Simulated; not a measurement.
# Collinear magnetic orders of NaNiO2

Aim: find out whether NaNiO2 carries moments, and which collinear order costs least.

Method: LDA with U = 4.8 eV on Ni d; plane-wave spin-polarised DFT, collinear, default PAW files, self-consistent single point.

### Step 1. The starting structure

It takes space group C2/c (No. 15, monoclinic). Conventional cell: a = 3.040 Å, b = 5.096 Å, c = 10.697 Å, α = 90.00°, β = 92.24°, γ = 90.00°. Na has 6 O at 2.36 to 2.38 Å nearest. Ni has 6 O at 1.95 to 2.14 Å nearest. Nearest to O lie 3 Ni at 1.95 to 2.14 Å and 3 Na at 2.37 to 2.38 Å. Farther neighbours and most contacts between anions are not listed. That group holds within 0.01 Å; judged at 0.001 Å it is P-1 (No. 2).

### Step 2. Start 1: ferro ++

The first start has every moment pointing the same way.

The input, input.yaml:

```yaml
crystal:
  lattice:
    - [2.9636155861, 0.0, 0.0]
    - [-1.4112510432, 2.6142268846, 0.0]
    - [-0.21556794, -0.3583184307, 10.68904708]
  atoms:
    - { symbol: Na, position: [0.663589, 0.337793, 0.25003] }
    - { symbol: Na, position: [0.336411, 0.662207, 0.74997] }
    - { symbol: Ni, position: [0.0, 0.0, 0.5], spin: 2.0 }
    - { symbol: Ni, position: [0.0, 0.0, 0.0], spin: 2.0 }
    - { symbol: O, position: [0.344739, 0.70146, 0.402238] }
    - { symbol: O, position: [0.655261, 0.29854, 0.597762] }
    - { symbol: O, position: [0.700711, 0.345167, 0.902291] }
    - { symbol: O, position: [0.299289, 0.654833, 0.097709] }
magnetization:
  spin_polarized: true
kpoints:
  mp_grid: { grid: [10, 10, 4] }
hamiltonian:
  xc: lda
  hubbard:
    sites: [{ species: Ni, l: d, u_eff: 4.8 }]
    projectors: ortho-atomic
scf:
  occupations: { method: fermi_dirac, width: 0.1 }
checkpoint:
  write: ground.run
  compress: false
  write_wavefunctions: false
  write_every: 100000
```

On the command line:

```bash
> dft run input.yaml --threads 4 --pin off --max-ram 8192MiB --backend cpu --events-out ev --progress --plain --runs-dir out
```

Numbers of over 12 decimals in the logs are rounded to 6 here.

Log:

```text
Engine: dft, aarch64-unknown-linux-gnu
Pseudopotentials: kind: paw
Pseudopotential: Na, paw, valence charge 9, recommended cutoff 420 eV (normal), Na.paw
Pseudopotential: Ni, paw, valence charge 18, recommended cutoff 420 eV (normal), Ni.paw
Pseudopotential: O, paw, valence charge 6, recommended cutoff 420 eV (normal), O.paw
Functional definition: SPW92
  exchange = slater_x
  correlation = pw_c
Crystal: 8 atoms, lattice volume = 82.814 Å³
Basis set: ecut = 420 eV, 1589 PW (Γ)
Bands: 50, of which v1, the nominal top of the filled ones, is band 39 counted from 1 (38 counted from 0)
Symmetry: 2 space group operations
Space group: P-1 (ITA 2), of the structure as read, at distance tolerance 4.4e-5 Å
Magnetic group: BNS 2.4 (UNI 4), of the structure as read, at distance tolerance 4.4e-5 Å
k-points: 204 of 400
Non-local potential: Na, projectors of the file, l = 0: 3, l = 1: 2, l = 2: 1
Non-local potential: Ni, projectors of the file, l = 0: 3, l = 1: 2, l = 2: 3, l = 3: 1
Non-local potential: O, projectors of the file, l = 0: 2, l = 1: 2, l = 2: 1
PAW form: soft (Blöchl's): semilocal exchange-correlation on the pseudo side does not see the compensation charge
PAW frozen core: Na, regenerated for the run's functional, and the local potential with it (the file was generated under x = pbe(κ = 0.804, μ = 0.219515), c = pbe(β = 0.066725))
PAW frozen core: Ni, regenerated for the run's functional, and the local potential with it (the file was generated under x = pbe(κ = 0.804, μ = 0.219515), c = pbe(β = 0.066725))
PAW frozen core: O, regenerated for the run's functional, and the local potential with it (the file was generated under x = pbe(κ = 0.804, μ = 0.219515), c = pbe(β = 0.066725))
PAW one-centre angular grid: Na, 110 points (default); XC on 64 Gauss nodes
PAW one-centre angular grid: Ni, 590 points (default); XC on 64 Gauss nodes
PAW one-centre angular grid: O, 110 points (default); XC on 64 Gauss nodes
Initial density: superposition of atomic densities (chi_scale 0.1, normalization cell, long waves kept (reshape's long-wave potential 0.13 eV rms))
Starting moments: Σ|m| = 4 μB on 2 of 8 sites
Initial wavefunctions: pseudopotential atomic-orbital guess
Functional: x = slater, c = lda
SCF iter   1: F=—  HF=-16701.930671 eV  |F-HF|=—  |Δ(HF+E_count)|=         —  Δρ=2.61e-1 (↑7.83e-2 ↓2.61e-1)  dr2=6.57e1  dr2_m=8.66e0  M=1.529 μB ∫|m|=1.566 μB  β_m=0.30  ethr=3.10e-3  ⟨swp⟩=5.7  Hψ=70121  notcnv=0  defer=242
preconditioner: auto → Kerker (q_TF=auto, 2.701 Å⁻¹)  [metal: Δε(μ)=0.001 eV  Ē_g=17.543 eV  σ=0.100 eV  W_gap=0.00  n_scr=30 (ndim 8)  ℏωp=31.1 eV  f_vac=0.000  D(μ)=5.15/eV (n_scr^D=56)]
spin=Collinear: Kerker preconditioning applied to the charge; magnetization (m = ρ↑ − ρ↓) channel mixes plain (no charge-response kernel on spin).
SCF iter   2: F=—  HF=-16695.088380 eV  |F-HF|=—  |Δ(HF+E_count)|=    6.84e0  Δρ=6.10e-2 (↑6.10e-2 ↓5.77e-2)  dr2=5.18e0  dr2_m=3.42e-1  M=2.870 μB ∫|m|=2.915 μB  β_m=0.30  ethr=3.10e-3  ⟨swp⟩=3.5  Hψ=49607  notcnv=0  defer=1182
SCF iter   3: F=—  HF=-16695.097271 eV  |F-HF|=—  |Δ(HF+E_count)|=   8.89e-3  Δρ=4.70e-2 (↑3.67e-2 ↓4.70e-2)  dr2=1.43e0  dr2_m=7.38e-1  M=2.019 μB ∫|m|=2.285 μB  β_m=0.30  ethr=3.10e-3  ⟨swp⟩=2.5  Hψ=42795  notcnv=0  defer=1172
SCF iter   4: F=—  HF=-16695.361201 eV  |F-HF|=—  |Δ(HF+E_count)|=   2.64e-1  Δρ=2.30e-2 (↑2.30e-2 ↓2.17e-2)  dr2=4.57e-1  dr2_m=2.85e-1  M=2.019 μB ∫|m|=2.366 μB  β_m=1.00  ethr=1.83e-3  ⟨swp⟩=2.8  Hψ=43286  notcnv=0  defer=1125
SCF iter   5: F=—  HF=-16695.657565 eV  |F-HF|=—  |Δ(HF+E_count)|=   2.96e-1  Δρ=1.46e-2 (↑1.21e-2 ↓1.46e-2)  dr2=6.77e-1  dr2_m=1.03e-2  M=2.002 μB ∫|m|=2.437 μB  β_m=1.00  ethr=5.86e-4  ⟨swp⟩=2.4  Hψ=31257  notcnv=0  defer=1092
SCF iter   6: F=—  HF=-16695.819119 eV  |F-HF|=—  |Δ(HF+E_count)|=   1.62e-1  Δρ=8.44e-3 (↑7.93e-3 ↓8.44e-3)  dr2=3.44e-1  dr2_m=1.38e-3  M=2.000 μB ∫|m|=2.459 μB  β_m=0.30  ethr=5.86e-4  ⟨swp⟩=2.0  Hψ=24500  notcnv=0  defer=1087
SCF iter   7: F=—  HF=-16695.882171 eV  |F-HF|=—  |Δ(HF+E_count)|=   6.31e-2  Δρ=6.50e-3 (↑6.50e-3 ↓6.25e-3)  dr2=6.73e-2  dr2_m=6.43e-4  M=2.000 μB ∫|m|=2.454 μB  β_m=0.30  ethr=4.42e-4  ⟨swp⟩=2.1  Hψ=25937  notcnv=0  defer=1071
Mixer restart at iter 7: flushing history
spin-set hold released at iteration 7 (site moments contracting): the magnetisation degrees of freedom join the quasi-Newton model from the next iteration; the mixer history was flushed
SCF iter   8: F=—  HF=-16695.929849 eV  |F-HF|=—  |Δ(HF+E_count)|=   4.77e-2  Δρ=4.91e-3 (↑4.16e-3 ↓4.91e-3)  dr2=9.39e-2  dr2_m=2.05e-3  M=2.000 μB ∫|m|=2.474 μB  β_m=0.56  ethr=8.62e-5  ⟨swp⟩=2.4  Hψ=30659  notcnv=0  defer=1048
SCF iter   9: F=—  HF=-16695.971183 eV  |F-HF|=—  |Δ(HF+E_count)|=   4.13e-2  Δρ=2.91e-3 (↑2.67e-3 ↓2.91e-3)  dr2=3.84e-2  dr2_m=1.51e-3  M=2.000 μB ∫|m|=2.480 μB  β_m=0.78  ethr=8.62e-5  ⟨swp⟩=1.6  Hψ=22135  notcnv=0  defer=1046
[...]
SCF 1 converged in 25 iterations: F = -16695.979555 eV  dr2 = 8.39e-8
  greatest PAW one-centre occupation: 1.002 electrons in one spin orbital (limit 2), on the Ni atom at site 3 (counted from 0), in its partial waves of l = 1
Symmetry: 1 space group operations
k-points: 204 of 400 (time reversal used)
[...]
preconditioner: auto → Kerker (q_TF=auto, 2.701 Å⁻¹)  [metal: Δε(μ)=0.002 eV  Ē_g=17.542 eV  σ=0.100 eV  W_gap=0.01  n_scr=30 (ndim 8)  ℏωp=31.1 eV  f_vac=0.000  D(μ)=5.16/eV (n_scr^D=56)]
spin=Collinear: Kerker preconditioning applied to the charge; magnetization (m = ρ↑ − ρ↓) channel mixes plain (no charge-response kernel on spin).
[...]
SCF iter  26: F=—  HF=-16695.972116 eV  |F-HF|=—  |Δ(HF+E_count)|=   1.66e-3  Δρ=5.33e-4 (↑4.66e-4 ↓5.33e-4)  dr2=6.75e-4  dr2_m=1.58e-4  M=0.006 μB ∫|m|=2.394 μB  β_m=0.76  ethr=5.50e-6  ⟨swp⟩=2.0  Hψ=34904  notcnv=0  defer=1059
SCF iter  27: F=—  HF=-16695.972310 eV  |F-HF|=—  |Δ(HF+E_count)|=   1.94e-4  Δρ=3.28e-4 (↑3.28e-4 ↓3.04e-4)  dr2=3.39e-4  dr2_m=1.71e-5  M=0.004 μB ∫|m|=2.385 μB  β_m=0.88  ethr=8.66e-7  ⟨swp⟩=2.0  Hψ=26193  notcnv=0  defer=1059
SCF iter  28: F=—  HF=-16695.972315 eV  |F-HF|=—  |Δ(HF+E_count)|=         —  Δρ=1.97e-4 (↑1.57e-4 ↓1.97e-4)  dr2=1.03e-4  dr2_m=3.55e-6  M=0.002 μB ∫|m|=2.384 μB  ethr=4.35e-7  ⟨swp⟩=1.0  Hψ=19672  notcnv=0  defer=1059
Mixer restart at iter 28: flushing history
SCF iter  29: F=—  HF=-16695.979555 eV  |F-HF|=—  |Δ(HF+E_count)|=         —  Δρ=3.51e-5 (↑3.51e-5 ↓1.50e-5)  dr2=2.33e-6  dr2_m=1.76e-7  M=2.000 μB ∫|m|=2.425 μB  β_m=0.88  ethr=7.64e-9  ⟨swp⟩=4.5  Hψ=41772  notcnv=0  defer=929
SCF iter  30: F=—  HF=-16695.979555 eV  |F-HF|=—  |Δ(HF+E_count)|=   2.08e-7  Δρ=4.59e-5 (↑3.56e-5 ↓4.59e-5)  dr2=4.28e-6  dr2_m=2.07e-7  M=2.000 μB ∫|m|=2.425 μB  β_m=0.71  ethr=2.99e-9  ⟨swp⟩=2.0  Hψ=31871  notcnv=0  defer=929
SCF iter  31: F=—  HF=-16695.979555 eV  |F-HF|=—  |Δ(HF+E_count)|=   3.13e-7  Δρ=3.00e-5 (↑3.00e-5 ↓1.44e-5)  dr2=1.37e-6  dr2_m=9.53e-8  M=2.000 μB ∫|m|=2.425 μB  β_m=0.68  ethr=2.99e-9  ⟨swp⟩=2.0  Hψ=34077  notcnv=0  defer=929
SCF iter  32: F=—  HF=-16695.979555 eV  |F-HF|=—  |Δ(HF+E_count)|=   3.20e-8  Δρ=1.82e-5 (↑1.59e-5 ↓1.82e-5)  dr2=7.78e-7  dr2_m=4.41e-8  M=2.000 μB ∫|m|=2.425 μB  β_m=0.57  ethr=1.76e-9  ⟨swp⟩=2.0  Hψ=33908  notcnv=0  defer=929
SCF iter  33: F=—  HF=-16695.979555 eV  |F-HF|=—  |Δ(HF+E_count)|=   7.17e-8  Δρ=1.07e-5 (↑6.52e-6 ↓1.07e-5)  dr2=1.96e-7  dr2_m=9.94e-9  M=2.000 μB ∫|m|=2.424 μB  β_m=0.48  ethr=9.97e-10  ⟨swp⟩=2.1  Hψ=25631  notcnv=0  defer=929
SCF iter  34: F=-16695.979555 eV  HF=-16695.979555 eV  |F-HF|=1.23e-8  |Δ(HF+E_count)|=   2.20e-8  Δρ=3.78e-6 (↑3.78e-6 ↓2.17e-6)  dr2=1.51e-8  dr2_m=3.26e-9  M=2.000 μB ∫|m|=2.424 μB  ethr=1.28e-10  ⟨swp⟩=1.1  Hψ=48505  notcnv=0
SCF 2 converged in 34 iterations: F = -16695.979555 eV  dr2 = 1.51e-8
an SCF from ferromagnetic starting moments (0.00, 0.00, 2.00, 2.00, 0.00, 0.00, 0.00, 0.00 Bohr magnetons, atom by atom) closed no lower than the state that the run had reached (-0.00 meV in free energy), which stands; the SCF set out from the atoms and, under a Hubbard term, can stand on another filling of the shells than the run's state, so that by this SCF it is not known whether that order lies lower
SCF converged after 25 iterations
an eigenvalue changed by more than its tolerance at an iteration that met the thresholds in force, so the SCF went on 2 times, its first undamped step at iteration 23: the last check found none over its tolerance
Magnetization: 2.0000 μB (40.0000 up, 38.0000 down)
Absolute magnetization: 2.4385 μB (∫|ρ↑−ρ↓|, with the PAW one-centre terms)
Spin contamination: 0.1687 ħ² per cell (⟨S²⟩ above its minimum at these occupations)
Per-site moments (μB) at R_I (Å): [(0.00369581, 0.975316), (0.00369581, 0.975316), (0.976979, 0.803171), (0.987075, 0.804125), (-0.010425, 0.803171), (-0.010425, 0.803171), (-0.015045, 0.804125), (-0.015045, 0.804125)]
Free energy (F): -16695.979555 eV
Harris-Foulkes:  -16695.979555 eV  (|F-HF|=8.05e-8)
Internal energy: -16695.924521 eV  (E = F + TS)
E sigma→0 (E₀):  -16695.952038 eV
Entropy (-TS):   -0.055034 eV (-6.879 meV/atom)
Fermi energy:    8.311646 eV
--- Per-component energies (eV) ---
  E_band       = -1257.191455
  E_kinetic    = 1485.565518
  E_local      = -12728.087139  (includes V_loc(G=0)·N_el)
  E_nonlocal   = 1707.918244
  E_hartree    = 5128.338904
  E_xc         = -531.674597
  E_vxc        = -686.222978  (∫ρ·V_xc dr)
  E_hubbard    = 3.382690  (on-site DFT+U / exact-exchange correction)
  E_vhub       = -33.286908  (the Hubbard potential's part of the band-sum identity)
  E_paw        = -4193.717466  (= ΣΔE_a)
  E_vpaw       = -1259.751814  (= ΣTr[D̂ρ^β])
  E_aug_tail   = 0.010875  (compensation charges beyond the density's cutoff)
  E_ewald      = -7569.199255
  E_core_change = 1.537707  (= ΣΔE_core)
  E_smearing   = -0.055034  (= −TS)
  E_closure    = -0.000000  (closes the sum)
  Σ components = -16695.979555   (vs F -16695.979555, Δ=0.00e0)
Occupation matrices written to <dir>
```

Elapsed: 2.5 min, on 4 threads of Arm Neoverse V2, shared host; peak memory 2 GiB.

Site moment by atom:

```csv
atom,site moment (μB)
Na1,0.004
Na2,0.004
Ni3,0.977
Ni4,0.987
O5,-0.010
O6,-0.010
O7,-0.015
O8,-0.015
```

The run ends ferromagnetic, with moments up to 0.987 μB.

### Step 3. Run 2 (antiferro q=(1/2,1/2,0) +−+−)

Wavevectors q are in fractions of the reciprocal vectors of the first cell as typed.

Now an order with opposed moments, at the same cutoff and smearing.

The shells start from the occupation matrices of the lowest run so far, in the hope that the orders share one orbital state.

This order needs a doubled cell of 16 atoms.

The input, input.yaml:

```yaml
crystal:
  lattice:
    - [5.9272311722, 0.0, 0.0]
    - [1.5523645429, 2.6142268846, 0.0]
    - [-0.21556794, -0.3583184307, 10.68904708]
  atoms:
    - { symbol: Na, position: [0.162898, 0.337793, 0.25003] }
    - { symbol: Na, position: [0.662898, 0.337793, 0.25003] }
    - { symbol: Na, position: [0.837102, 0.662207, 0.74997] }
    - { symbol: Na, position: [0.337102, 0.662207, 0.74997] }
    - { symbol: Ni, position: [0.0, 0.0, 0.5], spin: 2.0 }
    - { symbol: Ni, position: [0.5, 0.0, 0.5], spin: -2.0 }
    - { symbol: Ni, position: [0.0, 0.0, 0.0], spin: 2.0 }
    - { symbol: Ni, position: [0.5, 0.0, 0.0], spin: -2.0 }
    - { symbol: O, position: [0.8216395, 0.70146, 0.402238] }
    - { symbol: O, position: [0.3216395, 0.70146, 0.402238] }
    - { symbol: O, position: [0.1783605, 0.29854, 0.597762] }
    - { symbol: O, position: [0.6783605, 0.29854, 0.597762] }
    - { symbol: O, position: [0.177772, 0.345167, 0.902291] }
    - { symbol: O, position: [0.677772, 0.345167, 0.902291] }
    - { symbol: O, position: [0.822228, 0.654833, 0.097709] }
    - { symbol: O, position: [0.322228, 0.654833, 0.097709] }
magnetization:
  spin_polarized: true
kpoints:
  mp_grid: { grid: [5, 10, 4] }
hamiltonian:
  xc: lda
  hubbard:
    occupation_matrices:
      a2_more:
        matrix:
          - [0.9965, -0.0018, -0.0013, 0.0001, 0.0017]
          - [-0.0018, 0.7796, 0.0127, -0.0093, 0.1381]
          - [-0.0013, 0.0127, 0.9868, 0.0087, -0.0078]
          - [0.0001, -0.0093, 0.0087, 0.9878, 0.006]
          - [0.0017, 0.1381, -0.0078, 0.006, 0.9083]
      a2_less:
        matrix:
          - [0.9936, -0.0004, 0.0226, -0.0193, 0.0017]
          - [-0.0004, 0.6054, -0.012, 0.0146, 0.2752]
          - [0.0226, -0.012, 0.5917, 0.3491, -0.0095]
          - [-0.0193, 0.0146, 0.3491, 0.6939, 0.0055]
          - [0.0017, 0.2752, -0.0095, 0.0055, 0.8005]
      a3_more:
        matrix:
          - [0.9964, -0.0002, -0.0021, -0.0014, 0.0009]
          - [-0.0002, 0.9294, 0.0914, 0.0522, -0.0498]
          - [-0.0021, 0.0914, 0.8408, -0.0937, 0.0662]
          - [-0.0014, 0.0522, -0.0937, 0.9393, 0.0374]
          - [0.0009, -0.0498, 0.0662, 0.0374, 0.9583]
      a3_less:
        matrix:
          - [0.9936, 0.0194, 0.0101, 0.0087, 0.0166]
          - [0.0194, 0.6055, -0.0114, -0.0463, -0.3283]
          - [0.0101, -0.0114, 0.5888, -0.2983, -0.0191]
          - [0.0087, -0.0463, -0.2983, 0.7733, -0.0457]
          - [0.0166, -0.3283, -0.0191, -0.0457, 0.7189]
    sites:
      - { site: 4, l: d, u_eff: 4.8, starting_ns: [{ spin: up, occupation_matrix: a2_more }, { spin: down, occupation_matrix: a2_less }] }
      - { site: 5, l: d, u_eff: 4.8, starting_ns: [{ spin: up, occupation_matrix: a2_less }, { spin: down, occupation_matrix: a2_more }] }
      - { site: 6, l: d, u_eff: 4.8, starting_ns: [{ spin: up, occupation_matrix: a3_more }, { spin: down, occupation_matrix: a3_less }] }
      - { site: 7, l: d, u_eff: 4.8, starting_ns: [{ spin: up, occupation_matrix: a3_less }, { spin: down, occupation_matrix: a3_more }] }
    projectors: ortho-atomic
scf:
  occupations: { method: fermi_dirac, width: 0.1 }
  lower_state_search: "off"
checkpoint:
  write: ground.run
  compress: false
  write_wavefunctions: false
  write_every: 100000
```

Log:

```text
[...]
Crystal: 16 atoms, lattice volume = 165.628 Å³
Basis set: ecut = 420 eV, 3227 PW (Γ)
Bands: 99, of which v1, the nominal top of the filled ones, is band 78 counted from 1 (77 counted from 0)
Symmetry: 2 space group operations
[...]
k-points: 102 of 200
[...]
Starting moments: Σ|m| = 8 μB on 4 of 16 sites
Starting magnetic order: antiferromagnet; a translation exchanges its spin sublattices: spin-degenerate at every k-point
[...]
SCF iter   1: F=—  HF=-33404.940269 eV  |F-HF|=—  |Δ(HF+E_count)|=         —  Δρ=1.68e-1 (↑1.68e-1 ↓1.68e-1)  dr2=9.85e1  dr2_m=1.28e1  M=0.000 μB ∫|m|=3.425 μB  β_m=0.30  ethr=3.10e-3  ⟨swp⟩=5.6  Hψ=34449  notcnv=0  defer=157
[...]
SCF iter  23: F=-33391.927159 eV  HF=-33391.927159 eV  |F-HF|=6.32e-9  |Δ(HF+E_count)|=   3.35e-9  Δρ=1.60e-6 (↑1.60e-6 ↓1.60e-6)  dr2=1.17e-8  dr2_m=1.54e-9  M=0.000 μB ∫|m|=4.889 μB  ethr=6.41e-11  ⟨swp⟩=2.0  Hψ=18479  notcnv=0
SCF 1 converged in 23 iterations: F = -33391.927159 eV  dr2 = 1.17e-8
[...]
SCF converged after 23 iterations
Magnetization: 0.0000 μB (78.0000 up, 78.0000 down)
Absolute magnetization: 4.8957 μB (∫|ρ↑−ρ↓|, with the PAW one-centre terms)
[...]
Per-site moments (μB) at R_I (Å): [(-0.00306502, 0.975316), (0.00306502, 0.975316), (-0.00306502, 0.975316), (0.00306502, 0.975316), (0.946162, 0.803171), (-0.946162, 0.803171), (0.954798, 0.804125), (-0.954798, 0.804125), (0.083603, 0.803171), (-0.083603, 0.803171), (0.083603, 0.803171), (-0.083603, 0.803171), (0.082586, 0.804125), (-0.082586, 0.804125), (0.082586, 0.804125), (-0.082586, 0.804125)]
Free energy (F): -33391.927159 eV
[...]
Internal energy: -33391.828643 eV  (E = F + TS)
E sigma→0 (E₀):  -33391.877901 eV
Entropy (-TS):   -0.098516 eV (-6.157 meV/atom)
Fermi energy:    8.338089 eV
[...]
--- Specified on-site occupations, and those of the state reported ---
  electrons in the specified blocks: 33.3768 specified, 33.3794 found
  site 6 (l=d) ↑: largest change of an orbital's occupation 0.0255; electrons 4.6642 specified, 4.6484 found; spectral distance 0.0220
  site 7 (l=d) ↓: largest change of an orbital's occupation 0.0255; electrons 4.6642 specified, 4.6484 found; spectral distance 0.0220
[...]
Occupation matrices written to <dir>
```

It took 45 s on 4 threads; peak memory 2.4 GiB.

Site moment by atom:

```csv
atom,site moment (μB)
Na1,-0.003
Na2,0.003
Na3,-0.003
Na4,0.003
Ni5,0.946
Ni6,-0.946
Ni7,0.955
Ni8,-0.955
O9,0.084
O10,-0.084
O11,0.084
O12,-0.084
O13,0.083
O14,-0.083
O15,0.083
O16,-0.083
```

The run ends antiferromagnetic, with moments up to 0.955 μB, 2.00 meV an atom above the first run in free energy.

### Step 4. Start 3: antiferro q=(0,0,1/2) +−+−

A self-consistent run from these starting moments shows which magnetic state they lead to.

The shells start from the occupation matrices of the lowest run so far, in the hope that the orders share one orbital state.

This order needs a doubled cell of 16 atoms.

This run holds the same structure in another cell (a 5.927 → 2.964 Å, b 3.040 → 2.971 Å, c 10.697 → 21.394 Å, α 92.2 → 91.1°, γ 59.3 → 118.4°).

input.yaml, the sections that differ from step 3:

```yaml
crystal:
  lattice:
    - [2.9636155861, 0.0, 0.0]
    - [-1.4112510432, 2.6142268846, 0.0]
    - [-0.43113588, -0.7166368614, 21.37809416]
  atoms:
    - { symbol: Na, position: [0.663589, 0.337793, 0.125015] }
    - { symbol: Na, position: [0.663589, 0.337793, 0.625015] }
    - { symbol: Na, position: [0.336411, 0.662207, 0.374985] }
    - { symbol: Na, position: [0.336411, 0.662207, 0.874985] }
    - { symbol: Ni, position: [0.0, 0.0, 0.25], spin: 2.0 }
    - { symbol: Ni, position: [0.0, 0.0, 0.75], spin: -2.0 }
    - { symbol: Ni, position: [0.0, 0.0, 0.0], spin: 2.0 }
    - { symbol: Ni, position: [0.0, 0.0, 0.5], spin: -2.0 }
    - { symbol: O, position: [0.344739, 0.70146, 0.201119] }
    - { symbol: O, position: [0.344739, 0.70146, 0.701119] }
    - { symbol: O, position: [0.655261, 0.29854, 0.298881] }
    - { symbol: O, position: [0.655261, 0.29854, 0.798881] }
    - { symbol: O, position: [0.700711, 0.345167, 0.4511455] }
    - { symbol: O, position: [0.700711, 0.345167, 0.9511455] }
    - { symbol: O, position: [0.299289, 0.654833, 0.0488545] }
    - { symbol: O, position: [0.299289, 0.654833, 0.5488545] }
kpoints:
  mp_grid: { grid: [10, 10, 2] }
# magnetization, hamiltonian, scf, checkpoint: as in step 3
```

Log:

```text
[...]
Crystal: 16 atoms, lattice volume = 165.628 Å³
Basis set: ecut = 420 eV, 3185 PW (Γ)
Bands: 99, of which v1, the nominal top of the filled ones, is band 78 counted from 1 (77 counted from 0)
Symmetry: 1 space group operations
[...]
k-points: 104 of 200 (time reversal used)
[...]
Starting moments: Σ|m| = 8 μB on 4 of 16 sites
[...]
Free energy (F): -33391.951684 eV
[...]
Internal energy: -33391.845365 eV  (E = F + TS)
E sigma→0 (E₀):  -33391.898524 eV
Entropy (-TS):   -0.106319 eV (-6.645 meV/atom)
Fermi energy:    8.315737 eV
[...]
--- Specified on-site occupations, and those of the state reported ---
  electrons in the specified blocks: 33.3768 specified, 33.3779 found
[...]
Occupation matrices written to <dir>
[key lines of the parts left out:]
SCF converged after 23 iterations
Magnetization: 0.0000 μB (78.0000 up, 78.0000 down)
```

The job ended after 86 s (4 threads; peak memory 2.3 GiB; 5.7 min of CPU time).

Site moment by atom:

```csv
atom,site moment (μB)
Na1,0.004
Na2,-0.004
Na3,0.000
Na4,0.000
Ni5,0.969
Ni6,-0.969
Ni7,0.980
Ni8,-0.980
O9,-0.008
O10,0.008
O11,-0.004
O12,0.004
O13,0.009
O14,-0.009
O15,-0.013
O16,0.013
```

The run ends antiferromagnetic, with moments up to 0.980 μB, 0.464 meV an atom above the first run in free energy.

(Part 1 of 2 ends here.)

[Logs and program files are shortened in this print: banners, set-up blocks, solver, clock and traceback lines can be left out without a mark of their own.]

[Logs are printed without paths, hosts, clocks, repeated set-up lines and the standing remarks that a program may print on its own settings, such as how far it seeks lower states.]

[Hosts, paths, dates, database ids (printed as entryN), source tags and the programs' standing remarks are cut or masked in the printed files.]

[Where a cell is said to come from a database of computed structures, the database is the Materials Project.]
